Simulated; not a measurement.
**H_i (bond centre, by N) in GaN (P6_3mc), charge 0**

Aim: the structure, spin and electronic states of H_i (bond centre, by N) in GaN (P6_3mc) with charge 0. The model is a cell of 72 host atoms with 1 H put in.

Main program and level: unnamed code; plane-wave PAW DFT, r2SCAN; relaxation and single points of a defect supercell.

**1. Starting point**

The cell holds 73 atoms: 36 Ga, 36 N and 1 H. Cell: a = 9.550 Å, b = 9.550 Å, c = 10.368 Å, α = 90.0°, β = 90.0°, γ = 120.0°. It derives from GaN (space group P6_3mc). Nearest the centre at fractional (0.500, 0.333, 0.469): H73 at 0.00 Å, Ga26 at 0.97 Å, N35 at 0.97 Å, N32 at 2.45 Å, Ga33 at 2.45 Å, N27 at 2.45 Å, N3 at 2.45 Å, Ga58 at 2.45 Å.

Coordinates:

```xyz
73
Lattice="9.5498 0.0000 0.0000 -4.7749 8.2704 0.0000 0.0000 0.0000 10.3677" Properties=species:S:1:pos:R:3 pbc="T T T"
Ga    1.5916    0.9189    2.5873
Ga    0.0000    1.8379    5.1792
N     1.5916    0.9189    4.5405
N     0.0000    1.8379    1.9486
Ga    1.5916    0.9189    7.7711
Ga    0.0000    1.8379   10.3630
N     1.5916    0.9189    9.7243
N     0.0000    1.8379    7.1324
Ga    0.0000    3.6757    2.5873
Ga   -1.5916    4.5947    5.1792
N     0.0000    3.6757    4.5405
N    -1.5916    4.5947    1.9486
Ga    0.0000    3.6757    7.7711
Ga   -1.5916    4.5947   10.3630
N     0.0000    3.6757    9.7243
N    -1.5916    4.5947    7.1324
Ga   -1.5916    6.4325    2.5873
Ga   -3.1833    7.3515    5.1792
N    -1.5916    6.4325    4.5405
N    -3.1833    7.3515    1.9486
Ga   -1.5916    6.4325    7.7711
Ga   -3.1833    7.3515   10.3630
N    -1.5916    6.4325    9.7243
N    -3.1833    7.3515    7.1324
Ga    4.7749    0.9189    2.5873
Ga    3.1833    1.8379    5.1792
N     4.7749    0.9189    4.5405
N     3.1833    1.8379    1.9486
Ga    4.7749    0.9189    7.7711
Ga    3.1833    1.8379   10.3630
N     4.7749    0.9189    9.7243
N     3.1833    1.8379    7.1324
Ga    3.1833    3.6757    2.5873
Ga    1.5916    4.5947    5.1792
N     3.1833    3.6757    4.5405
N     1.5916    4.5947    1.9486
Ga    3.1833    3.6757    7.7711
Ga    1.5916    4.5947   10.3630
N     3.1833    3.6757    9.7243
N     1.5916    4.5947    7.1324
Ga    1.5916    6.4325    2.5873
Ga    0.0000    7.3515    5.1792
N     1.5916    6.4325    4.5405
N     0.0000    7.3515    1.9486
Ga    1.5916    6.4325    7.7711
Ga    0.0000    7.3515   10.3630
N     1.5916    6.4325    9.7243
N     0.0000    7.3515    7.1324
Ga    7.9582    0.9189    2.5873
Ga    6.3665    1.8379    5.1792
N     7.9582    0.9189    4.5405
N     6.3665    1.8379    1.9486
Ga    7.9582    0.9189    7.7711
Ga    6.3665    1.8379   10.3630
N     7.9582    0.9189    9.7243
N     6.3665    1.8379    7.1324
Ga    6.3665    3.6757    2.5873
Ga    4.7749    4.5947    5.1792
N     6.3665    3.6757    4.5405
N     4.7749    4.5947    1.9486
Ga    6.3665    3.6757    7.7711
Ga    4.7749    4.5947   10.3630
N     6.3665    3.6757    9.7243
N     4.7749    4.5947    7.1324
Ga    4.7749    6.4325    2.5873
Ga    3.1833    7.3515    5.1792
N     4.7749    6.4325    4.5405
N     3.1833    7.3515    1.9486
Ga    4.7749    6.4325    7.7711
Ga    3.1833    7.3515   10.3630
N     4.7749    6.4325    9.7243
N     3.1833    7.3515    7.1324
H     3.1833    2.7568    4.8598
```

The host's dielectric constants go in as inputs: (5.83, 5.83, 6.02) for the electrons alone, (10.10, 10.10, 11.19) with the ions, computed on the host (DFPT, PBEsol, on the r2SCAN cell), and a cell off the functional's own equilibrium shifts the ionic part.

The cell's shortest repeat is 9.5 Å.

Spin is on, and the cell's moment is fixed at 1 μB.

**2. Geometry, r2SCAN**

Random displacements of about 0.05 Å break the site symmetry at the start, so that the relaxation can reach a distorted minimum if there is one. Forces are taken at one point at (¼, ¼, ¼). The electron count is odd, so at least one spin is unpaired; this run locks the moment at 1 μB.

q0_M1.relax/input.yaml reads:

```yaml
crystal:
  lattice:
    - [3.18327254, 0.0, 0.0]
    - [-1.59163627, 2.75679489, 0.0]
    - [0.0, 0.0, 5.18383161]
  atoms:
    - { symbol: Ga, position: [0.66666667, 0.33333333, 0.49910624] }
    - { symbol: Ga, position: [0.33333333, 0.66666667, 0.99910624] }
    - { symbol: "N", position: [0.66666667, 0.33333333, 0.87589376] }
    - { symbol: "N", position: [0.33333333, 0.66666667, 0.37589376] }
  supercell: [3, 3, 2]
  defects: [{ interstitial: { symbol: H, position: [0.5, 0.333333, 0.46875] } }]
basis:
  ecutwfc: 500
  xc_grid: 2
hamiltonian:
  xc: r2scan
  pseudopotentials: { kind: paw, paw: { folder: soft_1 } }
kpoints:
  mp_grid: { grid: [1, 1, 1], shift: [0.25, 0.25, 0.25] }
magnetization:
  spin_polarized: true
  initial_magnetization: 1
  spin_locking: { lock_magnetization: hard }
scf:
  occupations: { method: fixed }
  max_iter: 100
output:
  forces: true
  charged_corrections: { epsilon: [5.83, 5.83, 6.02], static_epsilon: [10.1, 10.1, 11.19] }
relax:
  f_tol: 0.02
  max_steps: 80
  random_displacement: { amplitude: 0.05, seed: 2653 }
checkpoint:
  write: "../q0_M1.relax.run"
  compress: false
  write_wavefunctions: true
  write_every: 100000
```

Run with:

```
$ dft run input.yaml --threads 4 --pin off --max-ram 15073MiB --backend cpu --events-out ev --progress --plain --runs-dir out
```

Numbers of over 12 decimals in the logs are rounded to 6 here.

Log:

```text
[... repeated set-up lines and file paths are left out, and long positions are rounded to six places ...]
Warning: This run holds its total moment fixed (magnetization.spin_locking.lock_magnetization: hard) and mixes its density by anderson or broyden (scf.mixing.algorithm, typed or taken by auto). [...]
Engine: dft, aarch64-unknown-linux-gnu
Pseudopotentials: kind: paw
Pseudopotential: Ga, paw, valence charge 13, recommended cutoff 500 eV (meta_gga), soft_1/Ga.paw
Pseudopotential: N, paw, valence charge 5, recommended cutoff 500 eV (meta_gga), soft_1/N.paw
Pseudopotential: H, paw, valence charge 1, recommended cutoff 500 eV (meta_gga), soft_1/H.paw
Functional definition: r2SCAN
  parameter k0 = 0.174
  parameter k1 = 0.065
  parameter a1 = 4.9479
  exchange = r2scan_x(k0 = k0, k1 = k1, a1 = a1)
  correlation = r2scan_c
Crystal: 73 atoms, lattice volume = 818.845 Å³
Basis set: ecut = 500 eV, 20899 PW (Γ), exchange–correlation on 144×144×160 points (8 copies of the dense FFT grid, shifted against one another)
Bands: 398, of which v1, the nominal top of the filled ones, is band 325 counted from 1 (324 counted from 0)
Symmetry: 1 space group operations
k-points: 1
Non-local potential: Ga, projectors of the file, l = 0: 2, l = 1: 2, l = 2: 3, l = 3: 1
Non-local potential: N, projectors of the file, l = 0: 2, l = 1: 2, l = 2: 1
Non-local potential: H, projectors of the file, l = 0: 2, l = 1: 1
PAW form: soft (Blöchl's): semilocal exchange-correlation on the pseudo side does not see the compensation charge
PAW frozen core: Ga, regenerated for the run's functional (the file was generated under x = pbe(κ = 0.804, μ = 0.219515), c = pbe(β = 0.066725))
PAW frozen core: N, regenerated for the run's functional (the file was generated under x = pbe(κ = 0.804, μ = 0.219515), c = pbe(β = 0.066725))
PAW one-centre angular grid: Ga, 590 points (default); XC on 160 Gauss nodes
PAW one-centre angular grid: N, 302 points (default); XC on 160 Gauss nodes
PAW one-centre angular grid: H, 302 points (default); XC on 160 Gauss nodes
Initial density: superposition of atomic densities (chi_scale 0.1, normalization cell, long waves kept (reshape's long-wave potential 0.04 eV rms))
Starting moments: Σ|m| = 1 μB on 73 of 73 sites
Initial wavefunctions: pseudopotential atomic-orbital guess
Functional: x = r2scan, c = r2scan; τ floored in thin density (d = 2e-4 eV/Å³)
SCF iter   1: F=—  HF=-150373.070022 eV  |F-HF|=—  |Δ(HF+E_count)|=         —  Δρ=5.90e-2 (↑5.73e-2 ↓5.90e-2)  dr2=9.00e1  dr2_τ=2.61e0  dr2_m=2.93e-2  M=1.000 μB ∫|m|=1.036 μB  β_m=1.20  ethr=3.10e-3  ⟨swp⟩=4.0  Hψ=2722  notcnv=0  defer=140
preconditioner: auto → Resta (q_TF=auto, 2.625 Å⁻¹)  ε∞=4.4  [insulator: Δε(μ)=0.660 eV  Ē_g=17.973 eV  n_scr=236 (ndim 8)  ℏωp=33.1 eV  f_vac=0.000  ε∞_Penn≈4.4]
spin=Collinear: Resta preconditioning applied to the charge; magnetization (m = ρ↑ − ρ↓) channel mixes plain (no charge-response kernel on spin).
SCF iter   2: F=—  HF=-150358.265063 eV  |F-HF|=—  |Δ(HF+E_count)|=    1.48e1  Δρ=3.72e-2 (↑3.72e-2 ↓3.67e-2)  dr2=3.19e1  dr2_τ=1.35e-1  dr2_m=6.37e-3  M=1.000 μB ∫|m|=1.114 μB  β_m=1.20  ethr=3.10e-3  ⟨swp⟩=2.0  Hψ=1498  notcnv=0  defer=139  κ⁻¹=1.0e0(r=1)
SCF iter   3: F=—  HF=-150355.759580 eV  |F-HF|=—  |Δ(HF+E_count)|=    2.51e0  Δρ=1.72e-2 (↑1.69e-2 ↓1.72e-2)  dr2=5.25e0  dr2_τ=3.04e-2  dr2_m=1.20e-3  M=1.000 μB ∫|m|=1.172 μB  β_m=1.20  ethr=3.10e-3  ⟨swp⟩=2.5  Hψ=1311  notcnv=0  defer=138  κ⁻¹=7.5e-2(r=2)
SCF iter   4: F=—  HF=-150355.690609 eV  |F-HF|=—  |Δ(HF+E_count)|=   6.90e-2  Δρ=9.34e-3 (↑9.34e-3 ↓9.28e-3)  dr2=1.59e0  dr2_τ=1.53e-2  dr2_m=2.16e-3  M=1.000 μB ∫|m|=1.151 μB  β_m=1.20  ethr=8.09e-4  ⟨swp⟩=2.0  Hψ=878  notcnv=0  defer=141  κ⁻¹=1.2e-2(r=3)
SCF iter   5: F=—  HF=-150355.612518 eV  |F-HF|=—  |Δ(HF+E_count)|=   7.81e-2  Δρ=2.45e-3 (↑2.45e-3 ↓2.17e-3)  dr2=1.66e-1  dr2_τ=8.89e-4  dr2_m=7.12e-4  M=1.000 μB ∫|m|=1.130 μB  β_m=1.20  ethr=2.45e-4  ⟨swp⟩=2.5  Hψ=1316  notcnv=0  defer=143  κ⁻¹=4.4e-4(r=4)
SCF iter   6: F=—  HF=-150355.645700 eV  |F-HF|=—  |Δ(HF+E_count)|=   3.32e-2  Δρ=1.73e-3 (↑1.46e-3 ↓1.73e-3)  dr2=3.74e-2  dr2_τ=4.33e-4  dr2_m=2.79e-3  M=1.000 μB ∫|m|=1.146 μB  β_m=1.20  ethr=2.55e-5  ⟨swp⟩=3.0  Hψ=1319  notcnv=0  defer=143  κ⁻¹=2.3e-4(r=5)
SCF iter   7: F=—  HF=-150355.662000 eV  |F-HF|=—  |Δ(HF+E_count)|=   1.63e-2  Δρ=1.26e-3 (↑1.26e-3 ↓1.10e-3)  dr2=2.35e-2  dr2_τ=1.44e-4  dr2_m=3.91e-4  M=1.000 μB ∫|m|=1.145 μB  β_m=1.20  ethr=5.77e-6  ⟨swp⟩=2.5  Hψ=1420  notcnv=0  defer=143  κ⁻¹=1.2e-4(r=6)
SCF iter   8: F=—  HF=-150355.668458 eV  |F-HF|=—  |Δ(HF+E_count)|=   6.46e-3  Δρ=7.89e-4 (↑7.03e-4 ↓7.89e-4)  dr2=7.90e-3  dr2_τ=6.66e-5  dr2_m=2.04e-4  M=1.000 μB ∫|m|=1.145 μB  β_m=1.20  ethr=3.63e-6  ⟨swp⟩=2.5  Hψ=1317  notcnv=0  defer=143  κ⁻¹=4.8e-5(r=7)
SCF iter   9: F=—  HF=-150355.672377 eV  |F-HF|=—  |Δ(HF+E_count)|=   3.92e-3  Δρ=1.41e-4 (↑1.31e-4 ↓1.41e-4)  dr2=3.22e-4  dr2_τ=3.83e-6  dr2_m=1.32e-5  M=1.000 μB ∫|m|=1.145 μB  β_m=1.20  ethr=1.22e-6  ⟨swp⟩=2.0  Hψ=1382  notcnv=0  defer=143  κ⁻¹=7.0e-6(r=8)
SCF iter  10: F=—  HF=-150355.672537 eV  |F-HF|=—  |Δ(HF+E_count)|=   1.60e-4  Δρ=8.46e-5 (↑8.46e-5 ↓8.03e-5)  dr2=8.80e-5  dr2_τ=1.16e-6  dr2_m=4.63e-7  M=1.000 μB ∫|m|=1.143 μB  β_m=1.20  ethr=4.96e-8  ⟨swp⟩=2.0  Hψ=1311  notcnv=0  defer=143  κ⁻¹=3.1e-6(r=8)
SCF iter  11: F=—  HF=-150355.672778 eV  |F-HF|=—  |Δ(HF+E_count)|=   2.41e-4  Δρ=4.10e-5 (↑3.92e-5 ↓4.10e-5)  dr2=2.04e-5  dr2_τ=2.40e-7  dr2_m=1.46e-7  M=1.000 μB ∫|m|=1.143 μB  β_m=1.20  ethr=1.36e-8  ⟨swp⟩=2.0  Hψ=1311  notcnv=0  defer=143  κ⁻¹=2.8e-6(r=8)
SCF iter  12: F=-150355.672852 eV  HF=-150355.672842 eV  |F-HF|=9.89e-6  |Δ(HF+E_count)|=   6.34e-5  Δρ=2.18e-5 (↑2.18e-5 ↓2.15e-5)  dr2=7.19e-6  dr2_τ=5.63e-8  dr2_m=3.09e-8  M=1.000 μB ∫|m|=1.143 μB  ethr=1.54e-9  ⟨swp⟩=4.0  Hψ=2536  notcnv=0
SCF 1 converged in 12 iterations: F = -150355.672852 eV  dr2 = 7.19e-6
  greatest PAW one-centre occupation: 0.995 electrons in one spin orbital (limit 2), on the Ga atom at site 25 (counted from 0), in its partial waves of l = 2
relax step   1: F+E_penalty+E_count = -150355.67285159 eV  Δ(F+E_penalty+E_count) = +0.000e0 eV  max|allowed force component| = 2.870e1 eV/Å  Δτ_max = 0.0000 Å  (12 SCF iters, dr2 threshold 1.00e-5 eV, accepted)
[... the SCF cycles and remarks between the steps are left out from here to the last step ...]
relax step   2: F+E_penalty+E_count = -150361.29627040 eV  Δ(F+E_penalty+E_count) = -5.623e0 eV  max|allowed force component| = 1.154e1 eV/Å  Δτ_max = 0.1125 Å  (9 SCF iters, dr2 threshold 1.00e-4 eV, accepted)
[...]
relax step   8: F+E_penalty+E_count = -150364.34743523 eV  Δ(F+E_penalty+E_count) = -3.162e-3 eV  max|allowed force component| = 4.807e-2 eV/Å  Δτ_max = 0.0234 Å  (10 SCF iters, accepted)
relax step   9: F+E_penalty+E_count = -150364.34672044 eV  Δ(F+E_penalty+E_count) = +7.148e-4 eV  max|allowed force component| = 7.749e-2 eV/Å  Δτ_max = 0.0545 Å  (9 SCF iters, rejected (line search))
SCF iter   1: F=—  HF=-150364.344168 eV  |F-HF|=—  |Δ(HF+E_count)|=         —  Δρ=6.18e-4 (↑5.99e-4 ↓6.18e-4)  dr2=3.99e-3  dr2_τ=2.47e-3  dr2_m=5.66e-5  M=1.000 μB ∫|m|=1.150 μB  β_m=1.20  ethr=5.07e-6  ⟨swp⟩=5.0  Hψ=1802  notcnv=0  defer=143
SCF iter   2: F=—  HF=-150364.347577 eV  |F-HF|=—  |Δ(HF+E_count)|=   3.41e-3  Δρ=4.35e-4 (↑4.35e-4 ↓4.31e-4)  dr2=1.96e-3  dr2_τ=9.93e-6  dr2_m=6.90e-7  M=1.000 μB ∫|m|=1.150 μB  β_m=1.20  ethr=6.15e-7  ⟨swp⟩=2.0  Hψ=1521  notcnv=0  defer=143  κ⁻¹=1.0e0(r=1)
SCF iter   3: F=—  HF=-150364.347527 eV  |F-HF|=—  |Δ(HF+E_count)|=   4.99e-5  Δρ=2.30e-4 (↑2.26e-4 ↓2.30e-4)  dr2=5.81e-4  dr2_τ=3.99e-6  dr2_m=4.10e-7  M=1.000 μB ∫|m|=1.150 μB  β_m=1.20  ethr=3.02e-7  ⟨swp⟩=2.0  Hψ=988  notcnv=0  defer=134  κ⁻¹=1.2e-1(r=2)
SCF iter   4: F=—  HF=-150364.347616 eV  |F-HF|=—  |Δ(HF+E_count)|=   8.85e-5  Δρ=4.47e-5 (↑4.29e-5 ↓4.47e-5)  dr2=4.39e-5  dr2_τ=2.36e-7  dr2_m=2.66e-7  M=1.000 μB ∫|m|=1.151 μB  β_m=1.20  ethr=8.95e-8  ⟨swp⟩=2.0  Hψ=1309  notcnv=0  defer=134  κ⁻¹=2.6e-3(r=3)
SCF iter   5: F=—  HF=-150364.348166 eV  |F-HF|=—  |Δ(HF+E_count)|=   5.50e-4  Δρ=2.85e-5 (↑2.85e-5 ↓2.62e-5)  dr2=1.75e-5  dr2_τ=8.34e-8  dr2_m=1.14e-7  M=1.000 μB ∫|m|=1.150 μB  β_m=1.20  ethr=6.76e-9  ⟨swp⟩=2.0  Hψ=1307  notcnv=0  defer=134  κ⁻¹=1.5e-3(r=4)
SCF iter   6: F=—  HF=-150364.348171 eV  |F-HF|=—  |Δ(HF+E_count)|=   4.41e-6  Δρ=1.01e-5 (↑8.71e-6 ↓1.01e-5)  dr2=2.28e-6  dr2_τ=1.91e-8  dr2_m=5.43e-8  M=1.000 μB ∫|m|=1.150 μB  β_m=1.20  ethr=2.70e-9  ⟨swp⟩=2.0  Hψ=1311  notcnv=0  defer=134  κ⁻¹=4.2e-4(r=5)
SCF iter   7: F=—  HF=-150364.348170 eV  |F-HF|=—  |Δ(HF+E_count)|=   1.98e-7  Δρ=3.38e-6 (↑2.96e-6 ↓3.38e-6)  dr2=1.73e-7  dr2_τ=2.26e-9  dr2_m=5.19e-9  M=1.000 μB ∫|m|=1.151 μB  β_m=1.20  ethr=3.52e-10  ⟨swp⟩=2.0  Hψ=1311  notcnv=0  defer=134  κ⁻¹=9.2e-5(r=6)
SCF iter   8: F=—  HF=-150364.348171 eV  |F-HF|=—  |Δ(HF+E_count)|=   3.28e-7  Δρ=2.34e-6 (↑2.34e-6 ↓2.30e-6)  dr2=6.34e-8  dr2_τ=8.35e-10  dr2_m=4.83e-10  M=1.000 μB ∫|m|=1.151 μB  β_m=1.20  ethr=1.54e-11  ⟨swp⟩=4.0  Hψ=2214  notcnv=0  κ⁻¹=7.0e-6(r=7)
SCF iter   9: F=-150364.348171 eV  HF=-150364.348171 eV  |F-HF|=8.59e-8  |Δ(HF+E_count)|=   2.72e-7  Δρ=1.36e-6 (↑1.33e-6 ↓1.36e-6)  dr2=2.56e-8  dr2_τ=3.00e-10  dr2_m=1.04e-10  M=1.000 μB ∫|m|=1.151 μB  ethr=9.76e-12  ⟨swp⟩=4.0  Hψ=2164  notcnv=0
SCF 10 converged in 9 iterations: F = -150364.348171 eV  dr2 = 2.56e-8
relax step  10: F+E_penalty+E_count = -150364.34817103 eV  Δ(F+E_penalty+E_count) = -7.358e-4 eV  max|allowed force component| = 1.131e-2 eV/Å  Δτ_max = 0.0272 Å  (9 SCF iters, accepted)
NSCF: frozen V_eff on 1 k-points
the band table was solved once a step of the walk had ended and its energy, with any forces and stress, was formed, with the checks that follow a solve (2977 applications of the Hamiltonian). They found nothing against the state; [...]
iter 1 solved again at ethr=3.94e-12 eV; its pass at ethr=3.10e-3 eV (dr2=2.56e-8 eV) is discarded
SCF iter   1: F=—  HF=-150364.348171 eV  |F-HF|=—  |Δ(HF+E_count)|=         —  Δρ=1.36e-6 (↑1.33e-6 ↓1.36e-6)  dr2=2.55e-8  dr2_τ=3.00e-10  dr2_m=1.01e-10  M=1.000 μB ∫|m|=1.151 μB  β_m=1.20  ethr=3.94e-12  ⟨swp⟩=3.0  Hψ=2877  notcnv=0
SCF iter   2: F=-150364.348171 eV  HF=-150364.348171 eV  |F-HF|=4.72e-8  |Δ(HF+E_count)|=   4.39e-8  Δρ=1.08e-6 (↑1.08e-6 ↓1.06e-6)  dr2=1.66e-8  dr2_τ=1.68e-10  dr2_m=5.83e-12  M=1.000 μB ∫|m|=1.151 μB  ethr=3.94e-12  ⟨swp⟩=3.0  Hψ=1515  notcnv=0
SCF 11 converged in 2 iterations: F = -150364.348171 eV  dr2 = 1.66e-8
NSCF: frozen V_eff on 1 k-points
the band table was solved once a step of the walk had ended and its energy, with any forces and stress, was formed, with the checks that follow a solve (2241 applications of the Hamiltonian). They found nothing against the state; [...]
SCF converged after 2 iterations
Stability not checked: this state was not tested for a lower state beside it, because the mixer in use, unlike msr1, does not test its closes by its own steps (another_mixer; see scf.mixing.algorithm and scf.lower_state_search)
Magnetization: 1.0000 μB (325.0000 up, 324.0000 down)
Absolute magnetization: 1.1486 μB (∫|ρ↑−ρ↓|, with the PAW one-centre terms)
Spin contamination: 0.0041 ħ² per cell (⟨S²⟩ above its minimum at these occupations)
Per-site moments (μB) at R_I (Å): [(-0.000197989, 0.803508), (-0.00044154, 0.799400), (0.062167, 0.791499), [... 70 left out ...]
Free energy (F): -150364.348171 eV
Harris-Foulkes:  -150364.348171 eV  (|F-HF|=4.72e-8)
Internal energy: -150364.348171 eV  (E = F + TS)
E sigma→0 (E₀):  -150364.348171 eV
Fermi energy:    12.185158 (↑ 12.185158, ↓ 9.162051) eV
--- Per-component energies (eV) ---
  E_band       = -533.219030
  E_kinetic    = 8684.099923
  E_local      = -51080.870931  (includes V_loc(G=0)·N_el)
  E_nonlocal   = -1909.105745
  E_hartree    = 32415.511443
  E_xc         = -4185.548329
  E_vxc        = -5062.011187  (∫ρ·V_xc dr)
  E_paw        = -77089.540755  (= ΣΔE_a)
  E_vpaw       = -16272.436737  (= ΣTr[D̂ρ^β])
  E_aug_tail   = 0.000780  (compensation charges beyond the density's cutoff)
  E_vtau       = 276.081651  (kinetic-family band-sum trace: ∫τ·v_τ [+ j·A + Jᵃ·Aᵃ] dr)
  E_ewald      = -57174.319871
  E_core_change = -24.574685  (= ΣΔE_core)
  E_smearing   = -0.000000  (= −TS)
  E_closure    = -0.000000  (closes the sum)
  Σ components = -150364.348171   (vs F -150364.348171, Δ=0.00e0)
--- Forces (eV/Å), atoms counted from 1 ---
  atom   1  Ga    -0.00268986    -0.00208933     0.00280950
  atom   2  Ga     0.00212831    -0.00098092    -0.00124996
  atom   3  N      0.00172812    -0.00126816    -0.00789393
  [... 22 atoms left out ...]
  atom  26  Ga     0.00171774     0.00012101     0.00805728
  atom  27  N      0.00338386    -0.00490502    -0.00770895
  atom  28  N     -0.00028418     0.00130806     0.00903588
  [... 3 atoms left out ...]
  atom  32  N      0.00053652    -0.00330570     0.00466873
  atom  33  Ga     0.00001300     0.00573624    -0.00067748
  atom  34  Ga     0.00140815     0.00284515    -0.00215935
  atom  35  N      0.00143624     0.00416039    -0.01126093
  [... 22 atoms left out ...]
  atom  58  Ga     0.00059412     0.00410142    -0.00143783
  [... 14 atoms left out ...]
  atom  73  H     -0.00726072    -0.00139490    -0.00549047
  max |Σ_I F_I| component: 4.03e-3 eV/Å
--- Band table (eV) ---
  k-point 0 ↑: bands = ["-7.5235", "-7.1023", "-6.9305", "-6.8925", [... 390 left out ...] "18.7432", "18.8685", "18.9399", "19.1332"]
  k-point 0 ↓: bands = ["-7.2665", "-7.0577", "-6.9187", "-6.8682", [... 390 left out ...] "18.7687", "18.8889", "18.9628", "19.1566"]
--- Relaxed structure (10 steps of the walk, 8 accepted, 0 SCFs on fresh bases) ---
  F+E_penalty+E_count = -150364.34817103 eV   max|allowed force component| = 1.131e-2 eV/Å
  atoms:
    - { symbol: Ga, position: [0.223515, 0.111419, 0.250569] }
    - { symbol: Ga, position: [0.111610, 0.220846, 0.500213] }
    - { symbol: N, position: [0.214969, 0.103242, 0.438344] }
    [... 22 atoms left out ...]
    - { symbol: Ga, position: [0.427598, 0.189365, 0.514720] }
    - { symbol: N, position: [0.553074, 0.102517, 0.438397] }
    - { symbol: N, position: [0.446304, 0.226087, 0.189164] }
    [... 3 atoms left out ...]
    - { symbol: N, position: [0.437057, 0.208287, 0.700743] }
    - { symbol: Ga, position: [0.560191, 0.453924, 0.236220] }
    - { symbol: Ga, position: [0.443638, 0.564870, 0.498689] }
    - { symbol: N, position: [0.584646, 0.503795, 0.416595] }
    [... 22 atoms left out ...]
    - { symbol: Ga, position: [0.786878, 0.565000, 0.498894] }
    [... 14 atoms left out ...]
    - { symbol: H, position: [0.526433, 0.383383, 0.452235] }
```

Run time: 11 min. Hardware: 4 threads of Arm Neoverse V2, shared host; peak memory 4.9 GiB.

Step by step:

```tsv
step	energy less that of the first step (eV)	largest force component (eV/Å)
1	0.0000	28.7044
2	-5.6234	11.5393
3	-8.1450	3.5760
4	-8.6185	0.9368
5	-8.6507	0.6909
6	-8.6714	0.0958
7	-8.6672	0.1411
8	-8.6746	0.0481
9	-8.6739	0.0775
10	-8.6753	0.0113
```

Relaxation steps 7, 9 were tried and not accepted.

The atoms that moved most (Å, from the sites as typed, ahead of the random displacement, the mean shift of all atoms taken out):

```tsv
atom	dx	dy	dz	length
N35	-0.002	0.494	-0.218	0.540
H73	0.017	0.417	-0.168	0.450
Ga26	0.000	-0.269	0.161	0.313
N32	0.000	-0.112	0.136	0.176
Ga33	0.003	0.081	-0.135	0.157
Ga34	-0.048	0.080	-0.005	0.094
Ga58	0.045	0.081	-0.003	0.093
Ga29	0.031	-0.057	0.062	0.090
```

The largest force component ends at 0.0113 eV/Å, within the tolerance of 0.02 eV/Å. The energy fell by 8.68 eV, counted from the randomly displaced start.

Neighbours of H73 at the end:

```tsv
atom	distance (Å)
N35	1.062
Ga26	1.731
Ga58	2.262
Ga34	2.287
Ga33	2.314
N27	2.822
N3	2.840
N32	2.956
```

[end of part 1 of 2]

[Logs are printed without paths, hosts, clocks, repeated set-up lines and the standing remarks that a program may print on its own settings, such as how far it seeks lower states.]

[Hosts, paths, dates, database ids (printed as entryN), source tags and the programs' standing remarks are cut or masked in the printed files.]

[A defect's name tells the site on which it was built; relaxed atoms can leave that site.]

[For some hosts the program warned that the k-mesh of the response run may be too coarse for force constants and the static dielectric constant; such warnings are not shown here.]
